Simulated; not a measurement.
# The gap of Ta3N5 (Cmcm): a ladder of methods and an error budget, part 3 of 3

The study climbs from cheap functionals to G0W0 on Ta3N5 (Cmcm) and then asks what each convergence step is worth.

Density functionals, hybrids, G0W0, plane waves, PAW. Known limits of the many-body steps: not at the basis limit; no spin-orbit coupling.

So far. Step 9 (Dielectric tensor): One over ε∞ averages 0.09, well under the quarter of exact exchange in PBE0, which by this rule of thumb may open the gap too far. Step 10 (G0W0, 4×4×2 mesh, 300 empty bands, screening to 75 eV): The gap on the mesh goes from 1.26 eV to 1.60 eV, a correction of +0.34 eV. Between the two edge states, bare exchange in place of the xc potential would open the gap by 7.62 eV, and correlation takes back 7.28 eV.

In doubt: masses and optical values from hybrid runs of this build are listed as unsure (step 12), which bears on the screening that GW takes from such a start.

### 11. G0W0, 4×4×2 mesh, 849 empty bands, screening to 150 eV

Level of this step: G0W0 on PBE, plane waves, PAW.

Another rung: the empty bands reach about as high as the screening cutoff, so the two stay in balance.

input.yaml reads:

```yaml
crystal:
  lattice:
    - [1.9431, -5.1059, 0.0]
    - [1.9431, 5.1059, 0.0]
    - [0.0, 0.0, 10.2624]
  atoms:
    - { symbol: Ta, position: [0.8029, 0.1971, 0.25] }
    - { symbol: Ta, position: [0.1971, 0.8029, 0.75] }
    - { symbol: Ta, position: [0.86545, 0.13455, 0.55906] }
    - { symbol: Ta, position: [0.13455, 0.86545, 0.05906] }
    - { symbol: Ta, position: [0.13455, 0.86545, 0.44094] }
    - { symbol: Ta, position: [0.86545, 0.13455, 0.94094] }
    - { symbol: "N", position: [0.23678, 0.76322, 0.25] }
    - { symbol: "N", position: [0.76322, 0.23678, 0.75] }
    - { symbol: "N", position: [0.95299, 0.04701, 0.11949] }
    - { symbol: "N", position: [0.04701, 0.95299, 0.61949] }
    - { symbol: "N", position: [0.04701, 0.95299, 0.88051] }
    - { symbol: "N", position: [0.95299, 0.04701, 0.38051] }
    - { symbol: "N", position: [0.69138, 0.30862, 0.07378] }
    - { symbol: "N", position: [0.30862, 0.69138, 0.57378] }
    - { symbol: "N", position: [0.30862, 0.69138, 0.92622] }
    - { symbol: "N", position: [0.69138, 0.30862, 0.42622] }
kpoints:
  mp_grid: { grid: [4, 4, 2] }
hamiltonian:
  xc: pbe
scf:
  occupations: { method: fixed }
gw:
  n_empty_bands: 849
  ecut_chi: 150.0
  qp_bands: [v4, c4]
  qp_kpoints: band_edges
  screening: { model: contour_deformation }
```

Run with:

```
$ dft run input.yaml --threads 3 --pin off --max-ram 64512MiB --backend cuda --events-out ev --progress --plain --runs-dir out --devices 1 --max-vram 24GiB  # rebuilt from the run's record
```

Numbers of over 12 decimals in the logs are rounded to 6 here.

Output:

```text
GPUs: using 1 of 1 available (devices: 1).
[...]
GPU FFT provider: cuFFT
GPU libraries: cuBLAS 13.8.2, cuFFT 12.4.0, cuSOLVER 12.3.4
Crystal: 16 atoms, lattice volume = 203.632 Å³
Basis set: ecut = 420 eV, 3985 PW (Γ)
Bands: 80, of which v1, the nominal top of the filled ones, is band 64 counted from 1 (63 counted from 0)
Symmetry: 8 space group operations
[...]
k-points: 14 of 32
[...]
GPU buffer pool allocated for 115200 grid points (all kernels)
[...]
SCF iter   1: F=—  HF=-63450.146018 eV  |F-HF|=—  |Δ(HF+E_count)|=         —  Δρ=7.61e-3  dr2=1.04e-1  ethr=1.77e-3  ⟨swp⟩=5.0  Hψ=3872  notcnv=0  defer=188
[...]
SCF iter   8: F=-63450.127290 eV  HF=-63450.127290 eV  |F-HF|=3.65e-8  |Δ(HF+E_count)|=   4.78e-7  Δρ=2.83e-6  dr2=2.91e-8  ethr=7.81e-11  ⟨swp⟩=12.2  Hψ=4376  notcnv=0
SCF 1 converged in 8 iterations: F = -63450.127290 eV  dr2 = 2.91e-8
[...]
G₀W₀ screening: q 1/14
[... further progress lines ...]
[...]
SCF converged after 8 iterations
Free energy (F): -63450.127290 eV
[...]
Internal energy: -63450.127290 eV  (E = F + TS)
E sigma→0 (E₀):  -63450.127290 eV
Fermi energy:    11.948418 eV
[...]
--- Band table (eV; the first three rows and the last of 14) ---
  k-point 0: bands = [... 60 lower, 11.1429, 11.4518, 11.6803, 11.9484, 13.4463, 13.7568, 14.1455, 14.4577, ... 12 higher]
  k-point 1: bands = [... 60 lower, 11.2494, 11.2494, 11.4189, 11.4189, 13.6297, 13.6297, 14.5215, 14.5215, ... 12 higher]
  k-point 2: bands = [... 60 lower, 11.0654, 11.1988, 11.3537, 11.8586, 13.9685, 14.5524, 14.6950, 14.8948, ... 12 higher]
  k-point 13: bands = [... 60 lower, 10.7828, 10.7828, 11.3715, 11.3715, 13.5783, 13.5783, 14.7007, 14.7007, ... 12 higher]
[...]
bands read: the sum over 913 bands ends inside a degenerate multiplet in 7 slots, whose members it reads at an even weight; the widest, k=1: bands 913 to 914 (counted from 1) at 1/2 each
[...]
0    61     11.1429   -21.2686     2.8263   -18.1515  0.7427    10.8507    10.8522  root
     0    62     11.4518   -21.6288     2.8476   -18.5266  0.7428    11.1959    11.1971  root
     0    63     11.6803   -22.5229     2.8967   -19.4031  0.7500    11.4563    11.4571  root
     0    64     11.9484   -21.4148     2.4205   -18.7960  0.7492    11.7495    11.7501  root
     0    65     13.4463   -13.2793    -4.7252   -18.3331  0.7753    13.7766    13.7749  root
     0    66     13.7568   -13.7478    -4.6067   -18.6958  0.7712    14.1000    14.0981  root
     0    67     14.1455   -13.5302    -4.6803   -18.5527  0.7712    14.4898    14.4878  root
     0    68     14.4577   -13.1757    -5.2373   -18.7799  0.7630    14.8273    14.8245  root
     1    61     11.2494   -21.6215     2.8943   -18.4583  0.7420    10.9791    10.9805  root
     1    62     11.2494   -21.6215     2.8943   -18.4583  0.7420    10.9791    10.9805  root
     1    63     11.4189   -21.8530     2.8381   -18.7540  0.7483    11.1569    11.1580  root
     1    64     11.4189   -21.8530     2.8381   -18.7540  0.7483    11.1569    11.1580  root
     1    65     13.6297   -13.6984    -4.5890   -18.6229  0.7723    13.9670    13.9652  root
     1    66     13.6297   -13.6984    -4.5890   -18.6229  0.7723    13.9670    13.9652  root
     1    67     14.5215   -13.4094    -4.7738   -18.5409  0.7679    14.8816    14.8792  root
     1    68     14.5215   -13.4094    -4.7738   -18.5409  0.7679    14.8816    14.8792  root
     2    61     11.0654   -21.2768     2.8716   -18.1164  0.7416    10.7751    10.7767  root
     2    62     11.1988   -20.7627     2.4939   -18.0136  0.7442    10.9425    10.9436  root
     2    63     11.3537   -21.3364     2.7613   -18.3189  0.7440    11.0964    11.0975  root
     2    64     11.8586   -21.4816     2.5897   -18.6665  0.7474    11.6325    11.6333  root
     2    65     13.9685   -13.4375    -4.6167   -18.3896  0.7740    14.3057    14.3039  root
     2    66     14.5524   -13.6151    -4.7507   -18.7481  0.7626    14.9375    14.9347  root
     2    67     14.6950   -12.7842    -4.8375   -17.9578  0.7702    15.0332    15.0310  root
     2    68     14.8948   -13.8521    -5.0969   -19.3552  0.7568    15.3045    15.3009  root
[...]
13    61     10.7828   -21.3777     3.0464   -18.0012  0.7394    10.4505    10.4528  root
    13    62     10.7828   -21.3777     3.0464   -18.0012  0.7394    10.4505    10.4528  root
    13    63     11.3715   -21.5505     2.8189   -18.4767  0.7436    11.1155    11.1166  root
    13    64     11.3715   -21.5505     2.8189   -18.4767  0.7436    11.1155    11.1166  root
    13    65     13.5783   -13.5316    -4.5719   -18.4226  0.7722    13.8991    13.8974  root
    13    66     13.5783   -13.5316    -4.5719   -18.4226  0.7722    13.8991    13.8974  root
    13    67     14.7007   -13.2372    -4.6009   -18.2011  0.7667    15.0661    15.0637  root
    13    68     14.7007   -13.2372    -4.6009   -18.2011  0.7667    15.0661    15.0637  root
```

The job ended after 75 s (1 × NVIDIA H100 80GB HBM3 (shared by 3 runs) with 3 threads of AMD EPYC 7R13 (Zen 3), shared host; peak memory 3.7 GiB).

Numbers from this step:

| Item | Value |
| --- | --- |
| bands summed | 913 |
| RPA ε∞ on this mesh (eigenvalues) | 10.29, 10.30, 12.79 |
| plane waves in the screening matrix | 853 |
| q-points in the mesh | 32 |
| G0W0 gap on the mesh | 1.763 eV |
| k of the valence top | 0, 0, 0 |
| k of the conduction bottom | -0.5, -0.5, 0 |
| starting gap on the mesh | 1.262 eV |
| Z at the valence top | 0.7492 |
| Z at the conduction bottom | 0.7786 |
| least direct G0W0 gap on the computed points | 1.992 eV |

Against the run with 4×4×2 mesh, 300 empty bands, screening to 75 eV, the gap moves by +0.16 eV.

Limits: finite bands, cutoff and mesh; no spin-orbit coupling. v1 is the top filled band, c1 the lowest empty one. Levels before and after the correction, in eV, zero at the valence-band top of each column:

```tsv
	conduction bottom	valence top
Kohn-Sham	1.26	0.00
G0W0	1.76	0.00
```

```tsv
	level	occupation	energy (eV)
Kohn-Sham	Γ v3	2	-0.497
Kohn-Sham	Γ v2	2	-0.268
Kohn-Sham	Γ v1	2	0.000
Kohn-Sham	Γ c1	0	1.498
Kohn-Sham	Γ c2	0	1.808
Kohn-Sham	Γ c3	0	2.197
Kohn-Sham	(-0.5 -0.5 0) v3	2	-0.910
Kohn-Sham	(-0.5 -0.5 0) v2	2	-0.773
Kohn-Sham	(-0.5 -0.5 0) v1	2	-0.289
Kohn-Sham	(-0.5 -0.5 0) c1	0	1.262
Kohn-Sham	(-0.5 -0.5 0) c2	0	1.921
Kohn-Sham	(-0.5 -0.5 0) c3	0	2.406
G0W0	Γ v3	2	-0.553
G0W0	Γ v2	2	-0.293
G0W0	Γ v1	2	0.000
G0W0	Γ c1	0	2.025
G0W0	Γ c2	0	2.348
G0W0	Γ c3	0	2.738
G0W0	(-0.5 -0.5 0) v3	2	-0.927
G0W0	(-0.5 -0.5 0) v2	2	-0.851
G0W0	(-0.5 -0.5 0) v1	2	-0.325
G0W0	(-0.5 -0.5 0) c1	0	1.763
G0W0	(-0.5 -0.5 0) c2	0	2.454
G0W0	(-0.5 -0.5 0) c3	0	2.938
```

How the two edges are built up, in eV (the quasiparticle level is the starting level plus Σx plus Σc less Vxc):

```tsv
run	edge	start	Σx	Σc	Vxc	Z	QP
364 bands	valence top	11.95	-21.41	2.88	-18.80	0.76	12.21
364 bands	conduction bottom	13.21	-12.99	-4.40	-17.99	0.78	13.80
913 bands	valence top	11.95	-21.41	2.42	-18.80	0.75	11.75
913 bands	conduction bottom	13.21	-12.99	-4.69	-17.99	0.78	13.51
```

### 12. G0W0@HSE06, 4×4×2 mesh, 849 empty bands, screening to 150 eV

The same correction from a different start measures what one shot leaves open.

This step: G0W0 on HSE06, plane waves, PAW.

Changes to input.yaml since step 11:

```diff
@@ -25,3 +25,3 @@
 hamiltonian:
-  xc: pbe
+  xc: hse06
 scf:
```

Output:

```text
GPUs: using 1 of 1 available (devices: 1).
[...]
GPU FFT provider: cuFFT
GPU libraries: cuBLAS 13.8.2, cuFFT 12.4.0, cuSOLVER 12.3.4
Crystal: 16 atoms, lattice volume = 203.632 Å³
Basis set: ecut = 420 eV, 3985 PW (Γ)
Bands: 80, of which v1, the nominal top of the filled ones, is band 64 counted from 1 (63 counted from 0)
Symmetry: 8 space group operations
[...]
k-points: 14 of 32
[...]
0    67     14.5465   -13.0628    -4.5990   -17.7803  0.8022    14.6653    14.6651  root
     0    68     14.9564   -12.7718    -5.0562   -17.9034  0.7949    15.0319    15.0318  root
[...]
13    65     13.9404   -12.9894    -4.5196   -17.6242  0.8032    14.0557    14.0555  root
    13    66     13.9404   -12.9894    -4.5196   -17.6242  0.8032    14.0557    14.0555  root
    13    67     15.1275   -12.8000    -4.4640   -17.3926  0.7992    15.2563    15.2561  root
    13    68     15.1275   -12.8000    -4.4640   -17.3926  0.7992    15.2563    15.2561  root
[key lines of the parts left out:]
Free energy (F): -63453.117462 eV
Fermi energy:    11.349469 eV
```

Elapsed: 3.2 min, on 1 × NVIDIA H100 80GB HBM3 (shared by 3 runs) with 3 threads; peak memory 4.3 GiB.

Numbers from this step:

- bands summed: 913
- RPA ε∞ on this mesh (eigenvalues): 7.377, 7.508, 8.045
- plane waves in the screening matrix: 853
- G0W0 gap on the mesh: 2.136 eV
- k of the valence top: 0, 0, 0
- k of the conduction bottom: -0.5, -0.5, 0
- starting gap on the mesh: 2.229 eV
- least direct G0W0 gap on the computed points: 2.369 eV

Against the run with 4×4×2 mesh, 849 empty bands, screening to 150 eV on PBE, the gap moves by +0.37 eV, while the start moved by +0.97 eV.

### 13. G0W0@PBE, 4×4×2 mesh, 849 empty bands, screening to 150 eV, plasmon pole

A plasmon pole stands in for the full frequency dependence of the screening; this run shows what that costs in accuracy.

This step: G0W0 on PBE, plane waves, PAW.

Changes to input.yaml since step 12:

```diff
@@ -25,3 +25,3 @@
 hamiltonian:
-  xc: hse06
+  xc: pbe
 scf:
@@ -33,2 +33,2 @@
   qp_kpoints: band_edges
-  screening: { model: contour_deformation }
+  screening: { model: godby_needs }
```

Output:

```text
GPUs: using 1 of 1 available (devices: 1).
[...]
GPU FFT provider: cuFFT
GPU libraries: cuBLAS 13.8.2, cuFFT 12.4.0, cuSOLVER 12.3.4
Crystal: 16 atoms, lattice volume = 203.632 Å³
Basis set: ecut = 420 eV, 3985 PW (Γ)
Bands: 80, of which v1, the nominal top of the filled ones, is band 64 counted from 1 (63 counted from 0)
Symmetry: 8 space group operations
[...]
k-points: 14 of 32
[...]
0    68     14.4577   -13.1757    -5.2027   -18.7799  0.8094    14.8600    14.8592  root
[...]
13    65     13.5783   -13.5316    -4.5537   -18.4226  0.8101    13.9160    13.9156  root
    13    66     13.5783   -13.5316    -4.5537   -18.4226  0.8101    13.9160    13.9156  root
    13    67     14.7007   -13.2372    -4.5548   -18.2011  0.8061    15.1105    15.1099  root
    13    68     14.7007   -13.2372    -4.5548   -18.2011  0.8061    15.1105    15.1099  root
[key lines of the parts left out:]
SCF converged after 8 iterations
Free energy (F): -63450.127290 eV
Fermi energy:    11.948418 eV
```

Elapsed: 2.1 min, on 1 × NVIDIA H100 80GB HBM3 (shared by 3 runs) with 3 threads; peak memory 6 GiB; 4.6 min of CPU time.

Numbers from this step:

```yaml
bands_summed: 913
plasmon_pole_fit_frequency: 29.44 eV
rpa_eps_infinity_on_this_mesh_eigenvalues: 10.29, 10.30, 12.79
plane_waves_in_the_screening_matrix: 853
g0w0_gap_on_the_mesh: 1.682 eV
k_of_the_valence_top: 0, 0, 0
k_of_the_conduction_bottom: -0.5, -0.5, 0
starting_gap_on_the_mesh: 1.262 eV
least_direct_g0w0_gap_on_the_computed_points: 1.917 eV
```

Against the run with 4×4×2 mesh, 849 empty bands, screening to 150 eV, the gap moves by −0.08 eV.

### 14. G0W0@r2SCAN, 4×4×2 mesh, 849 empty bands, screening to 150 eV

This step: G0W0 on r2SCAN, plane waves, PAW.

Changes to input.yaml since step 13:

```diff
@@ -25,3 +25,3 @@
 hamiltonian:
-  xc: pbe
+  xc: r2scan
 scf:
@@ -33,2 +33,2 @@
   qp_kpoints: band_edges
-  screening: { model: godby_needs }
+  screening: { model: contour_deformation }
```

Output:

```text
GPUs: using 1 of 1 available (devices: 1).
[...]
GPU FFT provider: cuFFT
GPU libraries: cuBLAS 13.8.2, cuFFT 12.4.0, cuSOLVER 12.3.4
Crystal: 16 atoms, lattice volume = 203.632 Å³
Basis set: ecut = 500 eV, 5109 PW (Γ), exchange–correlation on 160×160×300 points (64 copies of the dense FFT grid, shifted against one another)
Bands: 80, of which v1, the nominal top of the filled ones, is band 64 counted from 1 (63 counted from 0)
[...]
0    68     14.5584   -13.2366    -5.2273   -18.8393  0.7732    14.9362    14.9337  root
[...]
13    65     13.6557   -13.4783    -4.6238   -18.4430  0.7824    13.9981    13.9965  root
    13    66     13.6557   -13.4783    -4.6238   -18.4430  0.7824    13.9981    13.9965  root
    13    67     14.7747   -13.2426    -4.5970   -18.2378  0.7780    15.1753    15.1729  root
    13    68     14.7747   -13.2426    -4.5970   -18.2378  0.7780    15.1753    15.1729  root
[key lines of the parts left out:]
SCF converged after 8 iterations
Free energy (F): -63534.352776 eV
Fermi energy:    11.714369 eV
```

Wall time 63 s (1 × NVIDIA H100 80GB HBM3 (shared by 3 runs) with 3 threads); peak memory 4.3 GiB.

This step gave:

* bands summed: 913
* RPA ε∞ on this mesh (eigenvalues): 8.956, 9.037, 10.41
* plane waves in the screening matrix: 853
* G0W0 gap on the mesh: 1.917 eV
* k of the valence top: 0, 0, 0
* k of the conduction bottom: -0.5, -0.5, 0
* starting gap on the mesh: 1.593 eV
* least direct G0W0 gap on the computed points: 2.145 eV

Against the run with 4×4×2 mesh, 849 empty bands, screening to 150 eV on HSE06, the gap moves by −0.22 eV, while the start moved by −0.64 eV.

### 15. The ladder

Times are wall times on 1 × NVIDIA H100 80GB HBM3 (shared by 3 runs) with 3 threads of AMD EPYC 7R13 (Zen 3), shared host, good to a factor of about two. G0W0 rows are gaps on the mesh, lowered by the amount that the mesh misses the start's edges, a rough step that assumes the same correction there.

```tsv
level	gap (eV)	least direct gap (eV)	time
PBE	1.21	1.48	14 s
LDA	1.09	1.36	3 s
PBE+SOC	1.22	1.47	9.8 s
r2SCAN	1.55	1.80	6.5 s
HSE06	2.21	2.45	60 s
PBE0	2.91	3.14	62 s
DDH-PBE0	1.82	2.08	2 min
G0W0@PBE (300 empty bands)	1.55	-	19 s
G0W0@PBE (849 empty bands)	1.71	-	75 s
G0W0@HSE06 (849 empty bands)	2.12	-	3.2 min
G0W0@PBE (849 empty bands, plasmon pole)	1.63	-	2.1 min
G0W0@r2SCAN (849 empty bands)	1.87	-	63 s
```

### 16. Adding up the best estimate

```tsv
term	eV	running total (eV)
G0W0 on the mesh, top rung	1.763	1.763
to the limit, by a line in one over the bands through the two top rungs	+0.109	1.872
band edges off the mesh	−0.050	1.822
spin-orbit change, from PBE	+0.012	1.834
```

Changes that are not added in, each against a run with equal bands and cutoff:

```tsv
change	eV
start HSE06	+0.37
plasmon pole in place of full frequency	−0.08
start r2SCAN	+0.15
```

### 17. What came out

```json
{
  "PBE gap": "1.21 eV, indirect",
  "HSE06": "2.21 eV",
  "PBE0": "2.91 eV",
  "DDH-PBE0": "1.82 eV",
  "G0W0, top rung on the mesh": "1.76 eV",
  "best estimate, G0W0@PBE with spin-orbit change": "1.83 eV",
  "GW settings of the top rung": "4×4×2 mesh, 849 empty bands, screening to 150 eV",
  "known limits": "one-shot GW, static lattice; one k mesh, untested"
}
```

The best estimate for G0W0@PBE is 1.83 eV, indirect by PBE+SOC, against 1.22 eV at the start (both with spin-orbit coupling). The limit rests on the two highest rungs, unchecked by another pair. The term for edges off the mesh assumes that the correction there equals that on the mesh, which is rough. Of the changes left open the largest, +0.37 eV, comes from starting at HSE06. Among the functionals DDH-PBE0 comes nearest: −0.002 eV from the estimate without its spin-orbit term (1.82 eV). That ranking leans on the start chosen for G0W0. The RPA ε∞ on the GW mesh averages 11.1 against 10.6 from perturbation theory, which takes a denser mesh of its own and holds the xc response as well. All runs took 14 min, 56 % of it in G0W0.

[Paths, hosts, dates, memory and timing lines, banners, echoed tables and standing remarks are left out of the program output.]

[Logs are printed without paths, hosts, clocks, repeated set-up lines and the standing remarks that a program may print on its own settings, such as how far it seeks lower states.]

[Runs of the session that timed out or met a known fault of the program may be left out.]

[Cells called generated may have been cut or substituted from an entry of the Crystallography Open Database or the Materials Project.]

[Hosts, paths, dates, database ids (printed as entryN), source tags and the programs' standing remarks are cut or masked in the printed files.]
